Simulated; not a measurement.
## Sensitivity of the G0W0 gap of KMgF3 (Pm-3m)

A base run on KMgF3 (Pm-3m), then changed inputs.

Calculated with an electronic-structure code; G0W0 on PBE, plane waves, PAW; PAW set soft_1.

## Step 1: The starting structure

It takes space group Pm-3m (No. 221, cubic). Conventional cell: a = 3.986 Å, b = 3.986 Å, c = 3.986 Å, α = 90.00°, β = 90.00°, γ = 90.00°. Nearest to K lie 12 F at 2.82 Å. Nearest to Mg lie 6 F at 1.99 Å. F has 2 Mg at 1.99 Å and 4 K at 2.82 Å nearest. Farther neighbours and most contacts between anions are not listed.

The cell and positions come from the Crystallography Open Database and are kept as given unless a step says otherwise.

## Step 2: The base run: 4×4×4 mesh, 50 empty bands, screening to 50 eV, PAW set soft_1 files

Now the one-shot GW correction: screening in the RPA, then the self-energy of the levels asked for. This step takes PAW set soft_1 files.

input.yaml reads:

```yaml
crystal:
  lattice:
    - [3.9859, 0.0, 0.0]
    - [0.0, 3.9859, 0.0]
    - [0.0, 0.0, 3.9859]
  atoms:
    - { symbol: K, position: [0.5, 0.5, 0.5] }
    - { symbol: Mg, position: [0.0, 0.0, 0.0] }
    - { symbol: F, position: [0.5, 0.0, 0.0] }
    - { symbol: F, position: [0.0, 0.5, 0.0] }
    - { symbol: F, position: [0.0, 0.0, 0.5] }
kpoints:
  mp_grid: { grid: [4, 4, 4] }
hamiltonian:
  xc: pbe
  pseudopotentials: { kind: paw, paw: { folder: soft_1 } }
scf:
  occupations: { method: fixed }
gw:
  n_empty_bands: 50
  ecut_chi: 50
  qp_bands: [v2, c2]
  qp_kpoints: band_edges
  screening: { model: contour_deformation }
```

The run is started by

```bash
dft run input.yaml --threads 3 --pin off --max-ram 92160MiB --backend cuda --events-out ev --progress --plain --runs-dir out --devices 1 --max-vram 13GiB
```

Numbers of over 12 decimals in the logs are rounded to 6 here.

What it wrote:

```text
GPUs: using 1 of 1 available (devices: 1).
Engine: dft, x86_64-unknown-linux-gnu
Pseudopotentials: kind: paw
Pseudopotential: K, paw, valence charge 9, recommended cutoff 420 eV (normal), soft_1/K.paw
Pseudopotential: Mg, paw, valence charge 10, recommended cutoff 420 eV (normal), soft_1/Mg.paw
Pseudopotential: F, paw, valence charge 7, recommended cutoff 420 eV (normal), soft_1/F.paw
Functional definition: PBE
  parameter kappa = 0.804
  parameter beta = 0.066725
  exchange = pbe_x(kappa = kappa, mu = beta*pi^2/3)
  correlation = pbe_c(beta = beta)
device memory: the entry about to start is reckoned to put 0.6 GiB on a device that reports 28.2 GiB free (of which the cap on the GPU budget leaves the run 13.0 GiB)
GPU FFT provider: cuFFT
GPU libraries: cuBLAS 13.8.2, cuFFT 12.4.0, cuSOLVER 12.3.4
Crystal: 5 atoms, lattice volume = 63.326 Å³
Basis set: ecut = 420 eV, 1237 PW (Γ)
Bands: 25, of which v1, the nominal top of the filled ones, is band 20 counted from 1 (19 counted from 0)
Symmetry: 48 space group operations
Space group: Pm-3m (ITA 221), of the structure as read, at distance tolerance 4.0e-5 Å
k-points: 10 of 64
Non-local potential: K, projectors of the file, l = 0: 3, l = 1: 2, l = 2: 2
Non-local potential: Mg, projectors of the file, l = 0: 3, l = 1: 2, l = 2: 1
Non-local potential: F, projectors of the file, l = 0: 2, l = 1: 2, l = 2: 1
PAW form: soft (Blöchl's): semilocal exchange-correlation on the pseudo side does not see the compensation charge
PAW one-centre angular grid: K, 110 points (default); XC on 64 Gauss nodes
PAW one-centre angular grid: Mg, 110 points (default); XC on 64 Gauss nodes
PAW one-centre angular grid: F, 110 points (default); XC on 64 Gauss nodes
Initial density: superposition of atomic densities (chi_scale 0.1, normalization cell, long waves kept (reshape's long-wave potential 0.00 eV rms))
Initial wavefunctions: pseudopotential atomic-orbital guess
GPU buffer pool allocated for 19683 grid points (all kernels)
GPU transforms: local potential and band sums: pruned to the plane-wave sphere, on 27×27×27
Functional: x = pbe(κ = 0.804, μ = 0.219515), c = pbe(β = 0.066725)
SCF iter   1: F=—  HF=-5897.934082 eV  |F-HF|=—  |Δ(HF+E_count)|=         —  Δρ=1.38e-1  dr2=9.73e0  ethr=3.10e-3  ⟨swp⟩=4.0  Hψ=1100  notcnv=0  defer=14
preconditioner: auto → Resta (q_TF=auto, 2.527 Å⁻¹)  ε∞=3.6  [insulator: Δε(μ)=4.860 eV  Ē_g=15.867 eV  n_scr=18 (ndim 8)  ℏωp=25.6 eV  f_vac=0.000  ε∞_Penn≈3.6]
SCF iter   2: F=—  HF=-5895.012631 eV  |F-HF|=—  |Δ(HF+E_count)|=    2.92e0  Δρ=4.81e-2  dr2=1.22e0  ethr=3.10e-3  ⟨swp⟩=3.1  Hψ=593  notcnv=0  defer=23
SCF iter   3: F=—  HF=-5894.765576 eV  |F-HF|=—  |Δ(HF+E_count)|=   2.47e-1  Δρ=2.09e-2  dr2=3.30e-1  ethr=3.05e-3  ⟨swp⟩=3.0  Hψ=540  notcnv=0  defer=14
[...]
NSCF: frozen V_eff on 10 k-points
G₀W₀ screening: q 1/10
[... further progress lines ...]
SCF converged after 8 iterations
Free energy (F): -5894.704414 eV
Harris-Foulkes:  -5894.704414 eV  (|F-HF|=2.02e-8)
Internal energy: -5894.704414 eV  (E = F + TS)
E sigma→0 (E₀):  -5894.704414 eV
Fermi energy:    2.822569 eV
--- Per-component energies (eV) ---
  E_band       = -501.006003
  E_kinetic    = 925.286130
  E_local      = -3841.534555  (includes V_loc(G=0)·N_el)
  E_nonlocal   = 468.976609
  E_hartree    = 1369.488562
  E_xc         = -396.727617
  E_vxc        = -500.781031  (∫ρ·V_xc dr)
  E_paw        = -1698.557859  (= ΣΔE_a)
  E_vpaw       = -291.933820  (= ΣTr[D̂ρ^β])
  E_aug_tail   = 0.001871  (compensation charges beyond the density's cutoff)
  E_ewald      = -2721.637555
  E_smearing   = -0.000000  (= −TS)
  E_closure    = 0.000000  (closes the sum)
  Σ components = -5894.704414   (vs F -5894.704414, Δ=0.00e0)
--- Band table (eV; the first three rows and the last of 10) ---
  k-point 0: bands = [... 16 lower, 2.1982, 2.5020, 2.5020, 2.5020, 10.1564, 12.9138, 12.9138, 15.0379, ... 1 higher]
  k-point 1: bands = [... 16 lower, 2.0846, 2.0846, 2.3972, 2.3972, 11.1709, 13.4064, 13.4736, 15.2940, ... 1 higher]
  k-point 2: bands = [... 16 lower, 1.9636, 1.9636, 2.2949, 2.2949, 12.9551, 13.2981, 13.9407, 15.6006, ... 1 higher]
  k-point 9: bands = [... 16 lower, 1.7167, 2.8226, 2.8226, 2.8226, 13.2845, 13.2845, 13.2845, 16.7871, ... 1 higher]
--- G₀W₀: contour deformation, 5 samples at zero and on the imaginary axis and 2 off it, 64 q-points, 50 empty bands' worth ---
  eigenvalues of the whole cell's RPA ε∞ on this k-mesh (on a slab, of 1 + 4πα/V) = 2.0065, 2.0065, 2.0065; static W/v taken at q = 0 is 0.498377
  bands read: the sum over 70 bands ends inside a degenerate multiplet in 3 slots, whose members it reads at an even weight; the widest, k=0: bands 70 to 72 (counted from 1) at 1/3 each
  gw.qp_kpoints: band_edges: 10 of 10 stored k-points solved, in 1 pass; an edge of the gap read off the rows below is read off those points alone
    ik  band        ε_KS         Σx   Σc(E_QP)       V_xc       Z   E_QP_lin       E_QP  E_QP is
     0    19      2.5020   -31.8158     5.1771   -24.0067  0.8256    -0.1925    -0.1300  root
     0    20      2.5020   -31.8158     5.1771   -24.0067  0.8256    -0.1925    -0.1300  root
     0    21     10.1564    -7.2035    -3.1320   -11.8817  0.8945    11.7129    11.7027  root
     0    22     12.9138    -5.0359    -3.1446   -10.4619  0.8935    15.2211    15.1952  root
     1    19      2.3972   -31.6275     5.1910   -23.7754  0.8248    -0.3288    -0.2639  root
     1    20      2.3972   -31.6275     5.1910   -23.7754  0.8248    -0.3288    -0.2639  root
     1    21     11.1709    -8.1451    -3.0638   -12.9044  0.8900    12.8792    12.8664  root
     1    22     13.4064    -5.8786    -3.1346   -11.4573  0.8899    15.8819    15.8506  root
[...]
9    19      2.8226   -32.0704     5.2603   -24.1569  0.8244     0.1054     0.1693  root
     9    20      2.8226   -32.0704     5.2603   -24.1569  0.8244     0.1054     0.1693  root
     9    21     13.2845    -6.2326    -3.2409   -11.9028  0.8908    15.7440    15.7138  root
     9    22     13.2845    -6.2326    -3.2409   -11.9028  0.8908    15.7440    15.7138  root
```

Elapsed: 11 s, on 1 × NVIDIA H100 80GB HBM3 (shared by 6 runs) with 3 threads of AMD EPYC 7R13 (Zen 3), shared host; peak memory 0.98 GiB.

Reading the cycles: dr2 is the Hartree energy of the density residual (eV), the measure of convergence; HF is the Harris–Foulkes estimate of the energy, which meets the free energy F at convergence.

This step gave:

| Quantity | Value |
| --- | --- |
| bands summed | 70 |
| RPA ε∞ on this mesh (eigenvalues) | 2.007, 2.007, 2.007 |
| plane waves in the screening matrix | 57 |
| q-points in the mesh | 64 |
| G0W0 gap on the mesh | 11.53 eV |
| k of the valence top | -0.5, -0.5, -0.5 |
| k of the conduction bottom | 0, 0, 0 |
| starting gap on the mesh | 7.334 eV |
| Z at the valence top | 0.8244 |
| Z at the conduction bottom | 0.8945 |
| least direct G0W0 gap on the computed points | 11.83 eV |

The gap on the mesh goes from 7.33 eV to 11.53 eV, a correction of +4.20 eV. Between the two edge states, bare exchange in place of the xc potential would open the gap by 12.59 eV, and correlation takes back 8.39 eV.

## Step 3: Variant: no symmetry

Changes to input.yaml since step 2:

```diff
@@ -11,2 +11,3 @@
     - { symbol: F, position: [0.0, 0.0, 0.5] }
+  symmetry: { detect: false }
 kpoints:
@@ -19,4 +20,4 @@
 gw:
-  n_empty_bands: 50
-  ecut_chi: 50
+  n_empty_bands: 66
+  ecut_chi: 60
   qp_bands: [v2, c2]
```

What it wrote:

```text
GPUs: using 1 of 1 available (devices: 1).
[...]
GPU FFT provider: cuFFT
GPU libraries: cuBLAS 13.8.2, cuFFT 12.4.0, cuSOLVER 12.3.4
Crystal: 5 atoms, lattice volume = 63.326 Å³
Basis set: ecut = 420 eV, 1237 PW (Γ)
Bands: 25, of which v1, the nominal top of the filled ones, is band 20 counted from 1 (19 counted from 0)
Symmetry: 1 space group operations
k-points: 36 of 64 (time reversal used)
[...]
GPU buffer pool allocated for 19683 grid points (all kernels)
[...]
SCF iter   1: F=—  HF=-5897.934073 eV  |F-HF|=—  |Δ(HF+E_count)|=         —  Δρ=1.38e-1  dr2=9.74e0  ethr=3.10e-3  ⟨swp⟩=4.1  Hψ=3961  notcnv=0  defer=57
[...]
SCF iter   9: F=-5894.704414 eV  HF=-5894.704414 eV  |F-HF|=1.37e-8  |Δ(HF+E_count)|=   1.97e-7  Δρ=5.47e-6  dr2=1.25e-8  ethr=2.50e-10  ⟨swp⟩=2.1  Hψ=3088  notcnv=0
SCF 1 converged in 9 iterations: F = -5894.704414 eV  dr2 = 1.25e-8
[...]
NSCF: frozen V_eff on 36 k-points, pencils in batches of 32, up to order 100
[...]
NSCF: frozen V_eff on 36 k-points
G₀W₀ screening: q 1/36
[... further progress lines ...]
SCF converged after 9 iterations
Free energy (F): -5894.704414 eV
[...]
Internal energy: -5894.704414 eV  (E = F + TS)
E sigma→0 (E₀):  -5894.704414 eV
Fermi energy:    2.822610 eV
[...]
--- Band table (eV; the first three rows and the last of 36) ---
  k-point 0: bands = [... 16 lower, 2.1982, 2.5021, 2.5021, 2.5021, 10.1565, 12.9138, 12.9138, 15.0379, ... 1 higher]
  k-point 1: bands = [... 16 lower, 2.0846, 2.0846, 2.3972, 2.3972, 11.1710, 13.4065, 13.4736, 15.2940, ... 1 higher]
  k-point 2: bands = [... 16 lower, 1.9635, 1.9635, 2.2949, 2.2949, 12.9551, 13.2981, 13.9408, 15.6006, ... 1 higher]
  k-point 35: bands = [... 16 lower, 1.7167, 2.8226, 2.8226, 2.8226, 13.2845, 13.2845, 13.2845, 16.7871, ... 1 higher]
[...]
0    19      2.5021   -31.8158     5.3193   -24.0067  0.8214    -0.0425     0.0122  root
     0    20      2.5021   -31.8158     5.3193   -24.0067  0.8214    -0.0425     0.0122  root
     0    21     10.1565    -7.2035    -3.1938   -11.8817  0.8938    11.6501    11.6409  root
     0    22     12.9138    -5.0359    -3.2451   -10.4619  0.8925    15.1179    15.0947  root
     1    19      2.3972   -31.6275     5.3298   -23.7754  0.8208    -0.1822    -0.1251  root
     1    20      2.3972   -31.6275     5.3298   -23.7754  0.8208    -0.1822    -0.1251  root
     1    21     11.1710    -8.1452    -3.1169   -12.9044  0.8889    12.8251    12.8132  root
     1    22     13.4065    -5.8786    -3.2305   -11.4573  0.8886    15.7830    15.7547  root
[...]
35    19      2.8226   -32.0704     5.4032   -24.1569  0.8202     0.2562     0.3122  root
    35    20      2.8226   -32.0704     5.4032   -24.1569  0.8202     0.2562     0.3122  root
    35    21     13.2845    -6.2326    -3.3534   -11.9028  0.8896    15.6283    15.6014  root
    35    22     13.2845    -6.2326    -3.3534   -11.9028  0.8896    15.6283    15.6014  root
```

Wall time 26 s (1 × NVIDIA H100 80GB HBM3 (shared by 6 runs) with 3 threads); peak memory 1.1 GiB.

The G0W0 gap on the mesh is 11.329 eV.

Against the base:

```
              setting  base  variant
          empty bands    50       66
screening cutoff (eV)    50       60
   symmetry detection     -    false
```

| quantity | variant | base |
| --- | --- | --- |
| starting gap on the mesh | 7.334 | 7.334 |
| G0W0 gap on the mesh | 11.329 | 11.533 |
| least direct G0W0 gap on the computed points | 11.629 | 11.833 |
| Z at the valence top | 0.820 | 0.824 |
| Z at the conduction bottom | 0.894 | 0.895 |

## Step 4: What came out

```
base        : 11.53 eV, 11 s
no symmetry : 11.33 eV, 26 s
```

No symmetry: the gap moves by −0.20 eV and the time by a factor of 2.3. The variant differs from the base in empty bands, screening cutoff and symmetry detection together, so the change can't be laid to one of them. Symmetry itself changes the cost, not the physics. All runs here use a coarse mesh and modest cutoffs; they test settings and are not final values. The 4×4×4 mesh is coarse for this cell (its supercell is 16 Å along the shortest edge). The RPA ε∞ on it, from the PBE start, is 2.01; such meshes misread the long-range screening, most where the gap is narrow. This is the ideal cubic cell; many perovskites, halides above all, are cubic only on average, and local tilts or off-centring can widen the gap.

[Paths, hosts, dates, memory and timing lines, banners, echoed tables and standing remarks are left out of the program output.]

[Logs are printed without paths, hosts, clocks, repeated set-up lines and the standing remarks that a program may print on its own settings, such as how far it seeks lower states.]

[Runs of the session that timed out or met a known fault of the program may be left out.]

[Cells called generated may have been cut or substituted from an entry of the Crystallography Open Database or the Materials Project.]

[Hosts, paths, dates, database ids (printed as entryN), source tags and the programs' standing remarks are cut or masked in the printed files.]
